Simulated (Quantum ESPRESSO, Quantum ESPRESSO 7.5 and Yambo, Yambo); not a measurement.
# TlBr (Pm-3m): bands and cutoff in G0W0 with Yambo

Aim: raise bands and screening cutoff together for TlBr (Pm-3m) and follow gap.

Method: PBE and many-body steps on it, plane waves, in Quantum ESPRESSO 7.5 and Yambo 5.3.0.

### 1. The structure

It takes space group Pm-3m (No. 221, cubic). Conventional cell: a = 3.980 Å, b = 3.980 Å, c = 3.980 Å, α = 90.00°, β = 90.00°, γ = 90.00°. Tl has 8 Br at 3.45 Å nearest. Br has 8 Tl at 3.45 Å nearest. Farther neighbours and most contacts between anions are not listed.

As a file:

```cif
data_structure
_symmetry_space_group_name_H-M 'P 1'
_symmetry_Int_Tables_number 1
_cell_length_a 3.9800
_cell_length_b 3.9800
_cell_length_c 3.9800
_cell_angle_alpha 90.000
_cell_angle_beta 90.000
_cell_angle_gamma 90.000
_cell_volume 63.04
loop_
_atom_site_label
_atom_site_type_symbol
_atom_site_fract_x
_atom_site_fract_y
_atom_site_fract_z
_atom_site_occupancy
Tl1 Tl 0.00000 0.00000 0.00000 1
Br2 Br 0.50000 0.50000 0.50000 1
```

The cell and positions come from the Crystallography Open Database and are kept as given unless a step says otherwise. Spin-orbit coupling is left out unless a step names it.

### 2. Empty states on the mesh, 4×4×4 mesh, 414 bands

This step: Quantum ESPRESSO 7.5; DFT, PBE, plane waves, norm-conserving pseudopotentials.

The sums over transitions need many empty states on a uniform mesh; this step solves for them.

File pw.in:

```
&control
  calculation = 'nscf'
  prefix = 'x'
  outdir = 'o'
  pseudo_dir = 'pseudo'
/
&system
  ibrav = 0
  nat = 2
  ntyp = 2
  ecutwfc = 54.0
  nbnd = 414
  force_symmorphic = .true.
/
&electrons
  conv_thr = 1e-9
  electron_maxstep = 80
  diago_full_acc = .true.
  diago_thr_init = 5e-6
/
ATOMIC_SPECIES
  Tl 204.38 Tl.upf
  Br 79.904 Br.upf
CELL_PARAMETERS angstrom
  3.9800000000 0.0000000000 0.0000000000
  0.0000000000 3.9800000000 0.0000000000
  0.0000000000 0.0000000000 3.9800000000
ATOMIC_POSITIONS crystal
  Tl 0.0000000000 0.0000000000 0.0000000000
  Br 0.5000000000 0.5000000000 0.5000000000
K_POINTS automatic
  4 4 4 0 0 0
```

Started as:

```console
> OMP_NUM_THREADS=1 mpirun -n 4 pw.x -nk 4 -in pw.in > pw.out
```

Output:

```text
Program PWSCF v.7.5 starts

     This program is part of the open-source Quantum ESPRESSO suite
     for quantum simulation of materials; please cite
         "P. Giannozzi et al., J. Phys.:Condens. Matter 21 395502 (2009);
         "P. Giannozzi et al., J. Phys.:Condens. Matter 29 465901 (2017);
         "P. Giannozzi et al., J. Chem. Phys. 152 154105 (2020);
     in publications or presentations arising from this work. More details at

     Atomic positions and unit cell read from directory:
     o/x.save/

     Message from routine setup:
[...]
57.7697  57.7697  58.2772  59.5565  64.6283  64.8592  65.0582  65.0582
     [... 40 further rows ...]
   190.3901 190.4604 190.9788 192.2717 192.6974 192.6974 193.1131 193.7604
   193.8112 193.8112 196.9290 196.9974 196.9974 197.3478

          k = 0.0000 0.2500 0.2500 (  2848 PWs)   bands (ev):

     [... further k-points ...]

     highest occupied, lowest unoccupied level (ev):     5.3267    7.1899

     XML data file, pseudopotentials, collected wavefunctions

=------------------------------------------------------------------------------=
   JOB DONE.
=------------------------------------------------------------------------------=
```

Wall time 94 s (4 MPI ranks of Arm Neoverse N1, shared host); peak memory 0.67 GiB.

This step gave:

```
gap                                                           : 1.863 eV
k of the valence top                                          : 0, 0, -0.5
k of the conduction bottom                                    : 0, 0, -0.5
least direct gap                                              : 1.863 eV
k points computed                                             : 10
lowest point of the top converged band, above the valence top : 187.2115 eV
```

On this mesh the gap is 1.863 eV.

The density comes from a self-consistent run that is not shown.

### 3. Conversion and set-up

This step: Yambo 5.3.0; conversion and set-up on PBE, plane waves, norm-conserving pseudopotentials.

The states are converted to the many-body program's format and the q mesh is built.

Started as:

```console
> (cd o/x.save; p2y > p2y.log; mv SAVE ../..); yambo > setup.log
```

Output:

```text
 Yambo, version 5.3.0

 [02] CORE Variables Setup
 =========================

  [02.01] Unit cells
  ==================

  Cell kind             :  CUB
  Atoms in the cell     :  Tl  Br
  number of Tl atoms    :  1
  number of Br atoms    :  1

  List of atomic masses
  Mass of Tl    :  204.3800
  Mass of Br    :  79.90400

  List of atomic coordinates    : [cc]
  Tl1       :  0.000000  0.000000  0.000000  order 1
  Br1       :  3.760555  3.760555  3.760555  order 2

  Alat factors          :  7.521110  7.521110  7.521110 [a.u.]
  Direct lattice volume :  425.4473 [a.u.]
[...]
IBZ Q-points                                      :  10
 BZ  Q-points                                      :   64

 K/Q-points units:
 rlu = crystal or reduced units; cc = cartesian coordinates; iku = interal k-units

 Q [ 1]         [rlu]:  0.000000  0.000000  0.000000
 Q [ 2]         [rlu]:  0.000000  0.000000  0.250000
 Q [ 3]         [rlu]:  0.000000  0.000000 -0.500000
[...]
Q [ 8]         [rlu]:  0.250000  0.250000 -0.500000
 Q [ 9]         [rlu]:  0.250000 -0.500000 -0.500000
 Q [10]         [rlu]: -0.500000 -0.500000 -0.500000

  [03.01] X indexes
  =================

   [03.01.01] Sigma indexes
   ========================

 [06] Game Over & Game summary
```

### 4. 60 bands, 74.8 eV

Now the one-shot GW correction: screening in the RPA, then the self-energy of the levels asked for.

This step: G0W0 on PBE, plane waves, norm-conserving pseudopotentials.

File gw1.in:

```
HF_and_locXC
gw0
dyson
ppa
em1d
rim_cut
RandQpts= 1000000
RandGvec= 1 RL
EXXRLvcs= 54 Ry
VXCRLvcs= 216 Ry
Chimod= "HARTREE"
% BndsRnXp
 1 | 60 |
%
NGsBlkXp= 5.5 Ry
% LongDrXp
 1 | 1 | 1 |
%
% GbndRnge
 1 | 60 |
%
DysSolver= "n"
ExtendOut
PPAPntXp= 27.21138 eV
% QPkrange
 3 | 3 | 9 | 12 |
 1 | 1 | 9 | 12 |
%
```

Started as:

```console
> OMP_NUM_THREADS=1 mpirun -n 4 yambo -F gw1.in -J gw1 -C gw1 > gw1.log
```

Output:

```text
 Yambo, version 5.3.0

 [02] CORE Variables Setup
 =========================

  [... cell, symmetries and grids as in the set-up ...]

  [02.05] Energies & Occupations
  ==============================

  [X] === General ===
  [X] Electronic Temperature                        :  0.000000  0.000000 [eV K]
  [X] Bosonic    Temperature                        :  0.000000  0.000000 [eV K]
  [X] Finite Temperature mode                       : no
  [X] El. density                                   :  0.31723E+24 [cm-3]
  [X] Fermi Level                                   :  5.326677 [eV]

  [X] === Gaps and Widths ===
  [X] Conduction Band Min                           :  1.863174 [eV]
  [X] Valence Band Max                              :  0.000000 [eV]
  [X] Filled Bands                                  :  10
  [X] Empty Bands                                   :    11   414
  [X] Direct Gap                                    :  1.863174 [eV]
  [X] Direct Gap localized at k                     :  3
  [X] Indirect Gap                                  :  1.863174 [eV]
  [X] Indirect Gap between kpts                     :  3  3
  [X] Last valence band width                       :  1.915183 [eV]
  [X] 1st conduction band width                     :  5.157283 [eV]

 [03] Transferred momenta grid and indexing
 ==========================================

 IBZ Q-points                                      :  10
 BZ  Q-points                                      :   64

 K/Q-points units:
 rlu = crystal or reduced units; cc = cartesian coordinates; iku = interal k-units

 Q [ 1]         [rlu]:  0.000000  0.000000  0.000000
 Q [ 2]         [rlu]:  0.000000  0.000000  0.250000
 Q [ 3]         [rlu]:  0.000000  0.000000 -0.500000
 Q [ 4]         [rlu]:  0.000000  0.250000  0.250000
 Q [ 5]         [rlu]:  0.000000  0.250000 -0.500000
 Q [ 6]         [rlu]:  0.000000 -0.500000 -0.500000
 Q [ 7]         [rlu]:  0.250000  0.250000  0.250000
 Q [ 8]         [rlu]:  0.250000  0.250000 -0.500000
 Q [ 9]         [rlu]:  0.250000 -0.500000 -0.500000
 Q [10]         [rlu]: -0.500000 -0.500000 -0.500000

 [04] Coloumb potential Random Integration (RIM)
 ===============================================

  [04.01] RIM initialization
  ==========================

  * Diagonal components only detected *

  8 x (sBL volume)        :  0.072879 [a.u.]
  sBZ random points       :  1000000
  Points outside the sBZ  :   7992674
  RL volume               :  0.583034 [a.u.]
  Integrated volume       :  0.583568 [a.u.]

  [04.02] RIM integrals
  =====================

  Gamma point sphere radius             :  0.075768 [a.u.]
  Points outside the sphere             :   799758
  [Int_sBZ(q=0) 1/q^2]*(Vol_sBZ)^(-1/3) =:  7.677921
                                 should be <:  7.795600

  Summary of Coulomb integrals for non-metallic bands |Q|[au] RIM/Bare

  Q [1] 0.100000E-4 0.984904 * Q [2] 0.208852 1.050352
  Q [4] 0.295361 1.048056 * Q [7] 0.361742 1.034451
  Q [3] 0.417703 1.019613 * Q [5] 0.467007 1.017752
  Q [8] 0.511580 1.015471 * Q [6] 0.590722 1.012155
  Q [9] 0.626555 1.010963 * Q [10] 0.723483 1.008585

 [WARNING] [Xp] User bands 1-60 break level degeneracy

 [05] Dipoles
 ============

  [05.01] Setup: observables and procedures
  =========================================

 [06] Dynamic Dielectric Matrix (PPA)
 ====================================

 [WR./gw1//ndb.pp]---------------------------------------------------------------
  Brillouin Zone Q/K grids (IBZ/BZ)                :   10   64   10   64
  RL vectors                                       :   3695 [WF]
  Coulomb cutoff potential                         : none
  Electronic Temperature                           :  0.000000 [K]
  Bosonic    Temperature                           :  0.000000 [K]
  PPA    diel. fun.  energies                      : Perdew, Burke & Ernzerhof(X)+Perdew, Burke & Ernzerhof(C)
  wavefunctions                                    : Perdew, Burke & Ernzerhof(X)+Perdew, Burke & Ernzerhof(C)
  Global Gauge                                     : length
  X matrix size                                    :  123
  X band range                                     :    1   60
  X e/h energy range                               : -1.000000 -1.000000 [eV]
  X Time ordering                                  : R
  X Hxc Kernel                                     : HARTREE
  X Drude frequency                                :  0.000000  0.000000
  X poles                                          :  100.0000 [o/o]
  RL vectors in the sum                            :   3695
  [r,Vnl] included                                 : yes
  Field direction                                  :  0.577350E-5  0.577350E-5  0.577350E-5
  BZ energy Double Grid                            : no
  BZ energy DbGd points                            : 0
  BZ Q point size factor                           : -1.000000
  X Optical Averaged directions                    : none

 [07] Local Exchange-Correlation + Non-Local Fock
 ================================================

 [VXC] Plane waves :  22887
 [EXS] Plane waves :  2945

 QP @ state[ 1 ] K range:  1  1
 QP @ state[ 1 ] b range:   9  12
 QP @ state[ 2 ] K range:  3  3
 QP @ state[ 2 ] b range:   9  12

 [xc] Functional : Perdew, Burke & Ernzerhof(X)+Perdew, Burke & Ernzerhof(C)
 [xc] LIBXC used to calculate xc functional
  PP Number of Atomic Species                      :  2
  NLCC RL compoments                               :  22887
  PP Number of Atomic Species                      :  2
  NLCC RL compoments                               :  22887

 [xc] E_xc :  -9.261713 [Ha]
      E_xc :  -18.52343 [Ry]

  Local XC kind (lXC) : Perdew, Burke & Ernzerhof(X)+Perdew, Burke & Ernzerhof(C)
  Non-Local XC kind (nlXC) : Hartree-Fock

  Corrections @ K [1] :  [eV]
 <9|nlXC|9> = -16.00625 -0.48839E-17 <9|lXC|9> = -12.37928 -0.94408E-16
 <10|nlXC|10> = -16.00609  0.71274E-17 <10|lXC|10> = -12.37928  0.000000
 <11|nlXC|11> = -3.671620  0.82725E-18 <11|lXC|11> = -8.095843  0.23602E-16
 <12|nlXC|12> = -3.671620 -0.11257E-17 <12|lXC|12> = -8.095843  0.000000

  Corrections @ K [3] :  [eV]
 <9|nlXC|9> = -16.40698  0.12238E-16 <9|lXC|9> = -13.03932 -0.94408E-16
 <10|nlXC|10> = -15.67724 -0.10554E-16 <10|lXC|10> = -13.33742 -0.70806E-16
 <11|nlXC|11> = -5.861736 -0.79236E-19 <11|lXC|11> = -8.630644  0.47204E-16
 <12|nlXC|12> = -5.882919 -0.86902E-18 <12|lXC|12> = -9.444452 -0.28323E-15

 [08] Dyson equation: Newton solver
 ==================================

  [08.01] G0W0 (W PPA)
  ====================

  [  GW  ] Bands range     :    1   60
  [GW/PPA] G damping       :  0.100000 [eV]

  QP @ state[ 1 ] K range:  1  1
  QP @ state[ 1 ] b range:   9  12
  QP @ state[ 2 ] K range:  3  3
  QP @ state[ 2 ] b range:   9  12

   Sc/G bands                                       :    1   60
   Sc/G damping                                     :  0.100000 ev
   Sc bands terminator                              : no
   Sx RL components                                 :  2945

   QP @ state[ 1 ] K range                          :  1  1
   QP @ state[ 1 ] b range                          :   9  12
   QP @ state[ 2 ] K range                          :  3  3
   QP @ state[ 2 ] b range                          :   9  12
   GF energies kind                                 : Perdew, Burke & Ernzerhof(X)+Perdew, Burke & Ernzerhof(C)
   GF WF`s kind                                     : Perdew, Burke & Ernzerhof(X)+Perdew, Burke & Ernzerhof(C)
   Xs energies kind                                 : Perdew, Burke & Ernzerhof(X)+Perdew, Burke & Ernzerhof(C)
   Xs WF`s kind                                     : Perdew, Burke & Ernzerhof(X)+Perdew, Burke & Ernzerhof(C)

 [11] Game Over & Game summary
```

This step gave:

| Property | Result |
| --- | --- |
| G0W0 gap on the points computed | 2.642 eV |
| starting gap on the mesh | 1.863 eV |
| k of the valence top | 0, 0, -0.5 |
| k of the conduction bottom | 0, 0, -0.5 |
| least direct G0W0 gap on the computed points | 2.642 eV |
| Z at the valence top | 0.8080 |
| Z at the conduction bottom | 0.8327 |

The gap on the mesh goes from 1.86 eV to 2.64 eV, a correction of +0.78 eV.

[end of part 1 of 2]

[Paths, hosts, dates, memory and timing lines, banners, echoed tables and standing remarks are left out of the program output.]

[Logs are printed without paths, hosts, clocks, repeated set-up lines and the standing remarks that a program may print on its own settings, such as how far it seeks lower states.]

[Runs of the session that timed out or met a known fault of the program may be left out.]

[Hosts, paths, dates, database ids (printed as entryN), source tags and the programs' standing remarks are cut or masked in the printed files.]
